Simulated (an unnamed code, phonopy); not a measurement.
# KI: energy less the reference against volume, fitted and tested on a withheld row

System: KI, 1 K and 1 I in the cell, space group Fm-3m. From the study “KI (Fm-3m): a volume series of phonon spectra”.

Method: DFT LDA, scalar-relativistic, plane waves, PAW (unnamed code). Settings shared by all rows: cutoff 420 eV.

Results; the value marked ? is withheld:

| volume (Å³/atom) | energy less the reference (meV/atom) |
| --- | --- |
| 38.815 | 0.83 |
| 39.607 | 0.00 |
| 40.399 | 0.76 |
| 41.191 | ? |
| 41.983 | 6.34 |
| 42.974 | 12.15 |

Q: Fit the rows given and predict the energy less the reference at volume = 41.191 Å³/atom.

**Law.** Energy against volume follows the Birch–Murnaghan form, which is a polynomial in the Eulerian strain: second order (which fixes B′ at 4), a parabola in t = (V/41.191)^(−2/3) − 1. In symbols, E = c0 + c1 t + c2 t², with energy less the reference in meV/atom.

**Fit.** Least squares on 5 rows gives c0 = 2.9076, c1 = -217.864 and c2 = 4110.71.

| volume (Å³/atom) | t | computed | fit | computed − fit |
| --- | --- | --- | --- | --- |
| 38.815 | 0.040404 | 0.83 | 0.816 | 0.014 |
| 39.607 | 0.026487 | 0.00 | 0.021 | -0.021 |
| 40.399 | 0.013027 | 0.76 | 0.767 | -0.007 |
| 41.983 | -0.012616 | 6.34 | 6.311 | 0.029 |
| 42.974 | -0.027855 | 12.15 | 12.166 | -0.016 |

The slope vanishes at t = 0.0265, so the minimum lies at V = 41.191 × (1 + t)^(−3/2) = 39.61 Å³/atom. There B = V d²E/dV² = (4/9)(1 + t)² (d²E/dt²) / V = 15.6 GPa.

**Prediction.** At volume = 41.191 Å³/atom, t = 0, so the law predicts 2.908 meV/atom. The computed value is 2.93 meV/atom, 0.022 above the prediction. The row lies between fitted rows, so this is an interpolation. The miss is about equal to the rms residual of the fit, 0.019.

Measured cost of this study's runs, whether or not they are used above (unnamed code, LDA, KI, 2 atoms, cutoff 420 eV), all on 4 threads of Arm Neoverse V1, shared host:

| run | k-mesh | q-mesh | runs | wall time |
| --- | --- | --- | --- | --- |
| SCF | 4×4×4 | – | 1 | 1 s |
| cell relaxation | 6×6×6 | – | 2 | 1.3 to 2.9 s each |
| cell relaxation | 8×8×8 | – | 1 | 3.2 s |
| DFPT phonons | 8×8×8 | 4×4×4 | 6 | 3 to 3.2 min each |
| SCF | 8×8×8 | – | 5 | 0.83 to 1.1 s each |

[Hosts, paths, dates, database ids (printed as entryN), source tags and the programs' standing remarks are cut or masked in the printed files.]

[A step with changed settings may run another functional than the one named; its input shows which.]
